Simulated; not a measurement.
# Ba_Sn (−2) in a 64-atom cell of BaSnF6 (R-3), part 2 of 2

Aim: the structure, spin and electronic states of Ba_Sn in BaSnF6 (R-3) with charge −2. The model is a cell of 64 host atoms with 1 Sn taken out and 1 Ba put in.

Plane-wave PAW DFT, PBEsol; relaxation and single points of a defect supercell at fixed charge in a uniform background.

So far: The structure; Geometry, PBEsol.

### 3. Levels and charges at this geometry

Level of this step: plane-wave PAW DFT, PBEsol; single point of a charged defect supercell on the structure relaxed with PBEsol.

The relaxed structure is kept and the sampling changed to a 2×2×2 shifted mesh. This run also reports how far each state near the gap is spread.

The sampling is now a 2×2×2 shifted mesh.

File qm2.point/input.yaml:

```yaml
crystal:
  checkpoint: "../qm2.relax_smeared.run"
  host: checkpoint
total_charge: -2
basis:
  ecutwfc: 420
  xc_grid: 2
hamiltonian:
  xc: pbesol
kpoints:
  mp_grid: { grid: [2, 2, 2], shift: [0.5, 0.5, 0.5] }
scf:
  occupations: { method: fermi_dirac, width: 0.01 }
  max_iter: 100
output:
  forces: true
  eigenvalues: true
  charged_corrections:
    epsilon: [2.44, 2.44, 2.55]
    static_epsilon: [10.54, 10.54, 10.08]
    defect_position: [0.75, 0.75, 0.75]
  eigenstates: { localisation: true }
  populations: true
  band_densities: [{ bands: [v1, v1] }, { bands: [c1, c1] }]
  write_density: true
  write_potential: true
  volumetric_format: npy
checkpoint:
  read: "../qm2.relax_smeared.run"
  write: "../qm2.point.run"
  compress: false
  write_wavefunctions: false
  write_every: 100000
```

Launch:

```sh
$ dft run input.yaml --threads 4 --pin off --max-ram 6594MiB --backend cpu --events-out ev --progress --plain --runs-dir out
```

Numbers of over 12 decimals in the logs are rounded to 6 here.

What it wrote:

```text
[...]
crystal.checkpoint: the structure is that of <dir>, a `relax` run, at its step 7: its result, under pbesol at a charge of -2 e; 64 atoms read, 0 with a starting moment; crystal.structure_sha256 for this input is
[...]
Crystal: 64 atoms, lattice volume = 935.830 Å³
Basis set: ecut = 420 eV, 18341 PW (Γ), exchange–correlation on 144×144×144 points (8 copies of the dense FFT grid, shifted against one another)
Bands: 327, of which v1, the nominal top of the filled ones, is band 263 counted from 1 (262 counted from 0)
Symmetry: 1 space group operations
[...]
k-points: 4 of 8 (time reversal used)
[...]
Stability of the state it starts from, as read at its close in the unpolarized treatment: not read negative (Ritz values of 1 − χ₀K, real part plus size of imaginary part, from 0.98 to 1.2, by its mixing steps under no symmetry)
[...]
iter 1 solved again at ethr=6.99e-8 eV; its pass at ethr=3.10e-3 eV (dr2=3.68e-4 eV) is discarded
[...]
SCF iter   6: F=-132884.395061 eV  HF=-132884.395061 eV  |F-HF|=5.68e-9  |Δ(HF+E_count)|=   6.32e-8  Δρ=1.34e-6  dr2=1.47e-8  ethr=1.90e-11  ⟨swp⟩=14.5  Hψ=9993  notcnv=0
SCF 1 converged in 6 iterations: F = -132884.395061 eV  dr2 = 1.47e-8
[...]
SCF converged after 6 iterations
Free energy (F): -132884.395061 eV
[...]
Internal energy: -132884.395061 eV  (E = F + TS)
E sigma→0 (E₀):  -132884.395061 eV
Fermi energy:    6.812603 eV
[...]
--- Forces (eV/Å), atoms counted from 1 ---
  atom   1  Ba    -0.00013703    -0.00090495     0.02607456
  atom   2  Sn    -0.00122288     0.00005145     0.00077375
  [... 29 atoms left out ...]
  atom  32  F     -0.01054767     0.00584573    -0.00820658
  [... 14 atoms left out ...]
  atom  47  F      0.00233567     0.00928262     0.00728675
  [... 4 atoms left out ...]
  atom  52  F      0.01036037     0.00332076    -0.00650872
  [... 5 atoms left out ...]
  atom  58  Ba    -0.00227654     0.00254322    -0.00313053
  atom  59  F     -0.00032184     0.00470640    -0.00556590
  atom  60  F     -0.00274062    -0.00253644    -0.00760639
  atom  61  F     -0.00612263     0.00122680     0.00582269
  atom  62  F      0.00133554     0.00130991     0.00957320
  atom  63  F      0.00036290    -0.00019196     0.00985602
  atom  64  F      0.00083622    -0.00043738    -0.00989796
  max |Σ_I F_I| component: 1.93e-6 eV/Å
[...]
F Makov-Payne    = n/a  (the rows are of the electrons' constant alone; dft place-levels tells what screens the charge)
[...]
--- Band table (eV) ---
[...]
[... further k-points left out ...]
--- Löwdin populations: 64 sites ---
  site symbol       q [e]
     0     Ba      8.1986
     1     Sn     12.0687
  [... 29 atoms left out ...]
    31      F      7.5737
  [... 14 atoms left out ...]
    46      F      7.5738
  [... 4 atoms left out ...]
    51      F      7.5736
  [... 5 atoms left out ...]
    57     Ba      8.1983
    58      F      7.7718
    59      F      7.7720
    60      F      7.7717
    61      F      7.7720
    62      F      7.7722
    63      F      7.7723
  spilling = 0.006174 (of n_electrons = 526.000000)
--- Band densities, each state counted as filled ---
  window                                       electrons  max residual (eV)  cut levels
  bands: [v1, v1]                               2.000000            9.1e-10           0
  bands: [c1, c1]                               2.000000             1.3e-4           0
```

It took 2 min on 4 threads of Arm Neoverse V2, shared host; peak memory 5.1 GiB.

The column dr2 measures how far the density is from self-consistency, as an energy; F and HF (Harris–Foulkes) agree once it is small.

Under PBEsol at a 2×2×2 shifted mesh the largest force component on this structure is 0.03 eV/Å.

States next to the filling edge at the first k-point, on the run's own zero (eigenstates.tsv). The participation number counts the atoms that a state is spread over, of 64; bands count from 0.

```tsv
spin	band	energy (eV)	occupation	participation	largest share on	share
both	257	4.163	2.00	7.4	F60	0.23
both	258	4.253	2.00	7.9	F63	0.16
both	259	4.284	2.00	7.5	F64	0.17
both	260	4.459	2.00	6.2	F64	0.24
both	261	4.460	2.00	6.2	F60	0.25
both	262	4.639	2.00	8.3	F60	0.14
both	263	9.119	0.00	40.6	Sn50	0.06
both	264	9.428	0.00	17.6	Sn50	0.14
both	265	9.429	0.00	17.6	Sn26	0.17
both	266	9.616	0.00	15.7	Sn2	0.19
both	267	9.723	0.00	17.4	Sn34	0.16
```

Under PBEsol at the first k-point of a 2×2×2 shifted mesh, the highest filled state is spread over 8 of 64 atoms, and the lowest empty one, 4.48 eV above it, is spread over 41 of 64 atoms.

Löwdin populations of the atoms near the centre, and their excess over far atoms of the same element, which can also hold differences between inequivalent host sites (the log counts sites from 0):

```tsv
atom	distance from the centre (Å)	electrons	excess
Ba58	0.03	8.198	-
F63	2.46	7.772	0.203
F64	2.46	7.772	0.203
F62	2.47	7.772	0.203
F60	2.48	7.772	0.203
F61	2.49	7.772	0.203
F59	2.49	7.772	0.203
F52	3.55	7.574	0.004
```

Smooth density of the highest filled band in the ac plane at fractional y = 0.750, through the centre, with atoms of Sn and F and Ba within 0.45 Å of it.

Values in Å⁻³, 13 rows by 16 columns, each cell a mean:
```
0.11 0.01 0.00 0.00 0.00 0.00 0.00 0.00 0.00 0.00 0.00 0.00 0.00 0.00 0.02 0.07
0.05 0.00 0.00 0.00 0.00 0.00 0.00 0.00 0.00 0.00 0.00 0.00 0.01 0.01 0.08 0.18
0.00 0.00 0.00 0.00 0.00 0.00 0.00 0.00 0.00 0.00 0.00 0.00 0.05 0.04 0.01 0.01
0.00 0.00 0.00 0.00 0.00 0.00 0.00 0.00 0.00 0.00 0.02 0.04 0.01 0.01 0.00 0.00
0.00 0.00 0.00 0.00 0.00 0.00 0.00 0.01 0.06 0.13 0.01 0.02 0.01 0.00 0.00 0.00
0.00 0.00 0.00 0.00 0.00 0.00 0.00 0.06 0.16 0.08 0.01 0.00 0.00 0.00 0.00 0.00
0.00 0.00 0.00 0.00 0.00 0.00 0.00 0.01 0.01 0.00 0.00 0.00 0.00 0.00 0.00 0.00
0.00 0.00 0.00 0.00 0.00 0.00 0.00 0.00 0.00 0.00 0.00 0.00 0.00 0.00 0.00 0.00
0.00 0.00 0.00 0.00 0.00 0.00 0.00 0.00 0.00 0.00 0.00 0.00 0.00 0.00 0.00 0.00
0.00 0.00 0.00 0.00 0.00 0.00 0.00 0.00 0.00 0.00 0.00 0.00 0.00 0.00 0.00 0.00
0.00 0.00 0.00 0.00 0.00 0.00 0.00 0.00 0.00 0.00 0.00 0.00 0.00 0.00 0.00 0.00
0.00 0.00 0.00 0.00 0.00 0.00 0.00 0.00 0.00 0.00 0.00 0.00 0.00 0.00 0.00 0.00
0.00 0.00 0.00 0.00 0.00 0.00 0.00 0.00 0.00 0.00 0.00 0.00 0.00 0.00 0.00 0.00
```
Columns run along a (9.9 Å), rows up along c (9.9 Å). Atoms in or near the plane, at fractional coordinates: Sn at (0.25, 0.25), Sn at (0.25, 0.75), F at (0.42, 0.86), F at (0.08, 0.64), Sn at (0.75, 0.25), F at (0.92, 0.36), F at (0.58, 0.13), Ba at (0.75, 0.75), F at (0.96, 0.90), F at (0.54, 0.60).

Smooth density of the lowest empty band in the ac plane at fractional y = 0.750, through the centre, with atoms of Sn and F and Ba within 0.45 Å of it.

Values in units of 1e-2 Å⁻³, 13 rows by 16 columns, each cell a mean:
```
 0.0  0.0  0.0  0.1  0.1  0.1  0.0  0.2  0.2  0.1  0.1  0.0  0.0  0.0  0.0  0.1
 0.1  0.1  0.3  0.7  1.0  0.3  1.7  0.4  0.2  0.1  0.0  0.0  0.0  0.0  0.0  0.1
 0.0  0.3  1.5  1.3  0.4  1.4  0.5  0.1  0.1  0.0  0.0  0.0  0.0  0.0  0.0  0.0
 0.0  0.2  1.2  0.3 -0.8  2.0  0.5  0.1  0.0  0.0  0.0  0.0  0.0  0.0  0.0  0.0
 0.2  2.0  0.5  1.4  1.4  0.7  0.2  0.0  0.1  0.0  0.0  0.0  0.0  0.0  0.1  0.1
 0.3  0.1  0.1  0.2  0.1  0.1  0.0  0.0  0.1  0.0  0.0  0.0  0.0  0.0  0.1  0.2
 0.2  0.1  0.1  0.1  0.1  0.1  0.0  0.0  0.0  0.0  0.0  0.0  0.1  0.1  0.1  0.2
 0.3  0.1  0.1  0.1  0.2  0.1  0.0  0.1  0.1  0.1  0.1  0.2  0.3  0.1  0.4  0.5
 0.1  0.2  0.5  1.0  1.1  0.5  0.4  0.1  0.1  0.2  0.8  1.6  1.9  0.8  2.6  0.4
 0.1  0.2  1.0 -0.1 -1.2  1.1  0.2  0.1  0.1  0.3  1.7 -0.1 -2.0  1.9  0.4  0.1
 0.0  0.3  0.4  1.0  0.9  0.9  0.3  0.1  0.1  1.6  0.8  1.7  1.5  1.5  0.4  0.1
 0.1  0.1  0.1  0.4  0.3  0.2  0.1  0.2  0.5  1.4  0.3  0.6  0.5  0.2  0.1  0.1
 0.0  0.0  0.1  0.1  0.1  0.1  0.1  0.2  0.3  0.1  0.1  0.1  0.1  0.0  0.0  0.0
```
Columns run along a (9.9 Å), rows up along c (9.9 Å). Atoms in or near the plane, at fractional coordinates: Sn at (0.25, 0.25), Sn at (0.25, 0.75), F at (0.42, 0.86), F at (0.08, 0.64), Sn at (0.75, 0.25), F at (0.92, 0.36), F at (0.58, 0.13), Ba at (0.75, 0.75), F at (0.96, 0.90), F at (0.54, 0.60).

Valence density in the ac plane at fractional y = 0.750, through the centre, with atoms of Sn and F and Ba within 0.45 Å of it. It is the smooth field of the valence electrons, not physical close to the nuclei.

Values in units of 1e0 e/Å³, 13 rows by 16 columns, each cell a mean:
```
1.5 0.1 0.1 0.1 0.1 0.1 0.4 0.5 0.1 0.0 0.0 0.0 0.0 0.1 0.6 3.6
1.6 0.1 0.1 0.2 0.3 0.5 3.5 3.2 0.2 0.0 0.1 0.3 0.4 0.3 1.1 5.0
0.1 0.1 0.3 3.2 5.4 1.1 1.1 0.7 0.1 0.1 0.5 1.1 1.1 0.9 0.3 0.3
0.2 0.6 0.7 5.5 7.3 0.9 0.1 0.1 0.1 0.2 0.7 1.1 1.0 0.9 0.1 0.0
1.7 4.7 1.0 0.5 0.5 0.2 0.1 0.4 3.0 1.7 0.4 0.6 0.6 0.2 0.0 0.1
0.7 1.3 0.3 0.1 0.1 0.1 0.1 0.8 5.3 2.2 0.2 0.1 0.1 0.0 0.0 0.1
0.1 0.0 0.0 0.1 0.1 0.0 0.1 0.1 0.3 0.1 0.0 0.1 0.0 0.0 0.1 0.1
0.2 0.0 0.1 0.2 0.1 0.2 0.7 0.6 0.1 0.0 0.1 0.2 0.1 0.3 2.3 2.4
0.2 0.0 0.1 0.8 1.4 0.7 1.7 1.2 0.1 0.0 0.2 0.8 1.3 0.8 3.6 2.8
0.1 0.1 0.5 6.2 9.4 1.4 0.3 0.1 0.1 0.1 0.5 6.2 9.3 1.3 0.3 0.2
0.5 1.5 0.8 2.2 2.5 0.4 0.1 0.1 0.9 2.8 1.0 2.3 2.6 0.4 0.1 0.1
0.6 1.3 0.4 0.2 0.2 0.1 0.0 0.1 2.0 4.9 0.8 0.2 0.2 0.2 0.0 0.1
0.1 0.1 0.0 0.1 0.1 0.1 0.0 0.1 0.2 0.3 0.1 0.0 0.1 0.1 0.1 0.1
```
Columns run along a (9.9 Å), rows up along c (9.9 Å). Atoms in or near the plane, at fractional coordinates: Sn at (0.25, 0.25), Sn at (0.25, 0.75), F at (0.42, 0.86), F at (0.08, 0.64), Sn at (0.75, 0.25), F at (0.92, 0.36), F at (0.58, 0.13), Ba at (0.75, 0.75), F at (0.96, 0.90), F at (0.54, 0.60).

### 4. One more run at this charge

The first relaxation is repeated from another random start, with a change in its input.

File qm2.try0/input.yaml:

```yaml
crystal:
  lattice:
    - [7.42103056, 4.28453396, 4.90544125]
    - [-7.42103056, 4.28453396, 4.90544125]
    - [0.0, -8.56906801, 4.90544116]
  atoms:
    - { symbol: Ba, position: [0.0, 0.0, 0.0] }
    - { symbol: Sn, position: [0.25, 0.25, 0.25] }
[... 26 atom lines left out ...]
    - { symbol: F, position: [0.41489073, 0.71572511, 0.8706899] }
[... 13 atom lines left out ...]
    - { symbol: F, position: [0.6293101, 0.08510927, 0.78427489] }
[... 3 atom lines left out ...]
    - { symbol: F, position: [0.8706899, 0.41489073, 0.71572511] }
[... 4 atom lines left out ...]
    - { symbol: F, position: [0.78427489, 0.6293101, 0.08510927] }
[... 1 atom line left out ...]
    - { symbol: F, position: [0.71572511, 0.8706899, 0.41489073] }
[... 3 atom lines left out ...]
    - { symbol: Ba, position: [0.75, 0.75, 0.75] }
    - { symbol: F, position: [0.6293101, 0.58510927, 0.78427489] }
    - { symbol: F, position: [0.78427489, 0.6293101, 0.58510927] }
    - { symbol: F, position: [0.91489073, 0.71572511, 0.8706899] }
    - { symbol: F, position: [0.71572511, 0.8706899, 0.91489073] }
    - { symbol: F, position: [0.8706899, 0.91489073, 0.71572511] }
    - { symbol: F, position: [0.58510927, 0.78427489, 0.6293101] }
  host:
    repeats: [2, 2, 2]
    atoms:
      - { symbol: Ba, position: [0.0, 0.0, 0.0] }
      - { symbol: Sn, position: [0.5, 0.5, 0.5] }
      # ... 6 more atoms of the perfect host
total_charge: -2
basis:
  ecutwfc: 420
  xc_grid: 2
hamiltonian:
  xc: pbesol
kpoints:
  mp_grid: { grid: [1, 1, 1] }
scf:
  occupations: { method: fermi_dirac, width: 0.01 }
  max_iter: 100
output:
  forces: true
  charged_corrections:
    epsilon: [2.44, 2.44, 2.55]
    static_epsilon: [10.54, 10.54, 10.08]
    defect_position: [0.75, 0.75, 0.75]
relax:
  f_tol: 0.02
  max_steps: 40
  random_displacement: { amplitude: 0.08, seed: 2570 }
magnetization:
  spin_polarized: true
  initial_magnetization: 2
```

What it wrote:

```text
[...]
Crystal: 64 atoms, lattice volume = 935.830 Å³
Basis set: ecut = 420 eV, 18341 PW (Γ), exchange–correlation on 144×144×144 points (8 copies of the dense FFT grid, shifted against one another)
Bands: 328, of which v1, the nominal top of the filled ones, is band 263 counted from 1 (262 counted from 0)
Symmetry: 1 space group operations
k-points: 1
[...]
Starting moments: Σ|m| = 2 μB on 64 of 64 sites
[...]
SCF iter   1: F=—  HF=-132912.153274 eV  |F-HF|=—  |Δ(HF+E_count)|=         —  Δρ=6.12e-2 (↑5.87e-2 ↓6.12e-2)  dr2=1.42e2  dr2_m=3.63e-1  M=2.000 μB ∫|m|=2.038 μB  β_m=1.00  ethr=3.10e-3  ⟨swp⟩=10.0  Hψ=3741  notcnv=0  defer=85
[...]
spin=Collinear: Resta preconditioning applied to the charge; magnetization (m = ρ↑ − ρ↓) channel mixes plain (no charge-response kernel on spin).
SCF iter   2: F=—  HF=-132886.390379 eV  |F-HF|=—  |Δ(HF+E_count)|=         —  Δρ=2.75e-2 (↑2.75e-2 ↓2.67e-2)  dr2=4.46e1  dr2_m=3.62e-1  M=0.000 μB ∫|m|=0.227 μB  β_m=0.30  ethr=3.10e-3  ⟨swp⟩=4.0  Hψ=1245  notcnv=0  defer=119
[...]
SCF iter   8: F=—  HF=-132869.477836 eV  |F-HF|=—  |Δ(HF+E_count)|=   4.12e-1  Δρ=7.63e-3 (↑7.63e-3 ↓7.56e-3)  dr2=4.49e0  dr2_m=8.24e-3  M=0.000 μB ∫|m|=0.049 μB  β_m=0.30  ethr=4.20e-4  ⟨swp⟩=2.0  Hψ=770  notcnv=0  defer=116
[...]
spin-set hold released at iteration 8 (site moments contracting): the magnetisation degrees of freedom join the quasi-Newton model from the next iteration; the mixer history was flushed
SCF iter   9: F=—  HF=-132869.139009 eV  |F-HF|=—  |Δ(HF+E_count)|=   3.39e-1  Δρ=8.14e-3 (↑8.10e-3 ↓8.14e-3)  dr2=4.65e0  dr2_m=4.30e-3  M=0.000 μB ∫|m|=0.045 μB  β_m=0.23  ethr=4.20e-4  ⟨swp⟩=3.0  Hψ=980  notcnv=0  defer=116
[...]
SCF iter  26: F=-132869.037423 eV  HF=-132869.037423 eV  |F-HF|=5.02e-7  |Δ(HF+E_count)|=   9.98e-8  Δρ=5.90e-6 (↑5.90e-6 ↓5.71e-6)  dr2=9.03e-7  dr2_m=4.86e-8  M=1.967 μB ∫|m|=2.110 μB  ethr=8.14e-10  ⟨swp⟩=4.0  Hψ=1660  notcnv=0
at 3 of the mixer's solves, the last at iteration 17, it left a direction of its history that read negative out of its fit and stepped the other way along it
SCF 1 converged in 26 iterations: F = -132869.037423 eV  dr2 = 9.03e-7
[...]
relax step   1: F+E_penalty+E_count = -132869.03742257 eV  Δ(F+E_penalty+E_count) = +0.000e0 eV  max|allowed force component| = 7.186e0 eV/Å  Δτ_max = 0.0000 Å  (26 SCF iters, dr2 threshold 1.00e-5 eV, accepted)
[...]
relax step   2: F+E_penalty+E_count = -132878.16432280 eV  Δ(F+E_penalty+E_count) = -9.127e0 eV  max|allowed force component| = 4.805e0 eV/Å  Δτ_max = 0.1950 Å  (8 SCF iters, dr2 threshold 1.00e-4 eV, accepted)
[...]
relax step   5: F+E_penalty+E_count = -132884.13861067 eV  Δ(F+E_penalty+E_count) = -2.388e-1 eV  max|allowed force component| = 6.119e-1 eV/Å  Δτ_max = 0.2000 Å  (7 SCF iters, dr2 threshold 3.34e-5 eV, accepted)
[...]
relax step   8: F+E_penalty+E_count = -132884.25504572 eV  Δ(F+E_penalty+E_count) = -6.586e-3 eV  max|allowed force component| = 1.418e-2 eV/Å  Δτ_max = 0.0263 Å  (8 SCF iters, accepted)
NSCF: frozen V_eff on 1 k-points
[...]
SCF converged after 8 iterations
Magnetization: 0.0000 μB (263.0000 up, 263.0000 down)
Absolute magnetization: 0.0000 μB (∫|ρ↑−ρ↓|, with the PAW one-centre terms)
[...]
Per-site moments (μB) at R_I (Å): [(9.010278079055733e-10, 1.096136), (2.1743118442387255e-10, 0.815464), (-8.084686476957059e-10, 0.815636), [... 61 left out ...]
Free energy (F): -132884.255046 eV
[...]
Internal energy: -132884.255046 eV  (E = F + TS)
E sigma→0 (E₀):  -132884.255046 eV
Fermi energy:    6.636861 eV
[...]
--- Forces (eV/Å), atoms counted from 1 ---
  atom   1  Ba    -0.00191640    -0.00156238     0.01219249
  atom   2  Sn    -0.00329240    -0.00093951    -0.00212851
  [... 40 atoms left out ...]
  atom  43  F     -0.00096364    -0.00007141    -0.00153121
  [... 3 atoms left out ...]
  atom  47  F      0.00062815    -0.00119410     0.00238583
  [... 6 atoms left out ...]
  atom  54  F     -0.00070485    -0.00107879     0.00470318
  [... 3 atoms left out ...]
  atom  58  Ba    -0.00262850     0.00090289    -0.00149041
  atom  59  F     -0.00010332     0.00097521     0.00278631
  atom  60  F     -0.00136674    -0.00256158     0.00472450
  atom  61  F     -0.00301056     0.00206052    -0.00357881
  atom  62  F      0.00387230     0.00127327     0.00161157
  atom  63  F      0.00315029    -0.00660977    -0.00179743
  atom  64  F      0.00312517     0.00081496     0.00500734
  max |Σ_I F_I| component: 4.25e-5 eV/Å
[...]
--- Band table (eV) ---
[...]
--- The result so far, ahead of a search for a lower minimum behind the relaxation; the run's own can be another ---
--- Relaxed structure (8 steps of the walk, 8 accepted, 0 SCFs on fresh bases) ---
  F+E_penalty+E_count = -132884.25504572 eV   max|allowed force component| = 1.418e-2 eV/Å
  atoms:
    - { symbol: Ba, position: [-0.005170, -0.004795, -0.004712] }
    - { symbol: Sn, position: [0.250088, 0.249846, 0.250209] }
    [... 40 atoms left out ...]
    - { symbol: F, position: [0.637958, 0.079947, 0.786511] }
    [... 3 atoms left out ...]
    - { symbol: F, position: [0.861608, 0.420794, 0.713548] }
    [... 6 atoms left out ...]
    - { symbol: F, position: [0.713290, 0.861665, 0.420506] }
    [... 3 atoms left out ...]
    - { symbol: Ba, position: [0.751076, 0.749383, 0.749560] }
    - { symbol: F, position: [0.597345, 0.537656, 0.773898] }
    - { symbol: F, position: [0.773609, 0.597092, 0.536495] }
    - { symbol: F, position: [0.963047, 0.726218, 0.903285] }
    - { symbol: F, position: [0.725695, 0.901892, 0.961812] }
    - { symbol: F, position: [0.902077, 0.963137, 0.726002] }
    - { symbol: F, position: [0.537564, 0.773796, 0.598297] }
    [... 64 atoms left out ...]
```

Elapsed: 2.9 min, on 4 threads; peak memory 1.9 GiB; 11 min of CPU time.

The change under test: free moment. Keys that steer the run, such as step limits, occupations and the start, can differ too, as the input shows.

The steps of the relaxation:

```tsv
step	energy less that of the first step (eV)	largest force component (eV/Å)
1	0.0000	7.1864
2	-9.1269	4.8047
3	-13.8247	1.2572
4	-14.8624	0.6988
5	-15.1012	0.6119
6	-15.2110	0.0580
7	-15.2110	0.0590
8	-15.2176	0.0142
```

The atoms that moved most (Å, from the sites as typed, ahead of the random displacement, the mean shift of all atoms taken out):

```tsv
atom	dx	dy	dz	length
F60	0.161	0.235	-0.448	0.531
F61	0.281	-0.026	0.448	0.529
F63	-0.124	0.255	0.441	0.525
F59	0.116	-0.249	-0.440	0.519
F64	-0.274	0.019	-0.436	0.516
F62	-0.156	-0.224	0.433	0.511
F24	-0.153	-0.099	0.237	0.299
F38	0.011	-0.177	-0.233	0.293
```

With the change (free moment) the relaxation ends 0.000 eV above the first, level with it.

From the caveats of place-levels on the PBEsol run of this state at a 2×2×2 shifted mesh, each cut to its opening words:

- charge −2: how wide its charge is, is not read beside other atoms or cores, and a band state would take no correction
- charge −2: its alignment with the host at atomic sites is doubtful: the mean over the far sites moves by -0.1525 eV from their farther parts to their nearer, more than [...]
- charge −2: the far atoms show a dipole or second moment of the defect's charge, for which the correction takes or leaves out 0.056 eV: further moments aren't read, and [...]

The relaxation ends 238 meV an atom lower than the displaced start, with a largest force component of 0.014 eV/Å. No moment survives the cycle: this start ends non-magnetic.

### 5. Outcome

```
charge                                                                 : −2
total moment                                                           : none, the run has no spin polarisation
energy gained in the first finished relaxation of this state as set up : 14.57 eV, from the randomly displaced start
largest displacement from the ideal sites                              : 0.54 Å
neighbours of Ba58                                                     : F 2.47, F 2.47, F 2.48, F 2.48, F 2.48, F 2.48 Å
correction by place-levels, image charge and alignment (PBEsol)        : 0.61 eV
move of Ba58 off its site                                              : 0.03 Å
highest filled state at the first k-point                              : spread over 8 of 64 atoms
lowest empty state at the first k-point                                : 4.48 eV above it, spread over 41 of 64 atoms
```

In words: At charge −2 the cell relaxes by 14.57 eV from its start (a figure that depends in part on that start) in its first finished relaxation; after the last one (PBEsol) atoms stand up to 0.54 Å from the ideal sites; at the first k-point the highest filled state is spread over 8 of 64 atoms and the lowest empty one lies 4.48 eV above it. place-levels (PBEsol) holds charge −2 at 0 μB, and puts (−1/−2) at 1.75 eV above the valence top, with a gap of 5.25 eV. The energy fell by 14.574 eV from the randomly displaced start; against the sites as typed, F61 ends farthest off, by 0.54 Å, once the mean shift is taken out. With the change (free moment) the relaxation ends 0.000 eV above the first, level with it. Fixed occupations did not converge here, and a width of 0.01 eV did. Keep in mind: PBEsol makes the gap too small and tends to spread out bound carriers; spin–orbit coupling, which can matter with heavy atoms, is left out.

[Logs are printed without paths, hosts, clocks, repeated set-up lines and the standing remarks that a program may print on its own settings, such as how far it seeks lower states.]

[Hosts, paths, dates, database ids (printed as entryN), source tags and the programs' standing remarks are cut or masked in the printed files.]

[A defect's name tells the site on which it was built; relaxed atoms can leave that site.]

[For some hosts the program warned that the k-mesh of the response run may be too coarse for force constants and the static dielectric constant; such warnings are not shown here.]
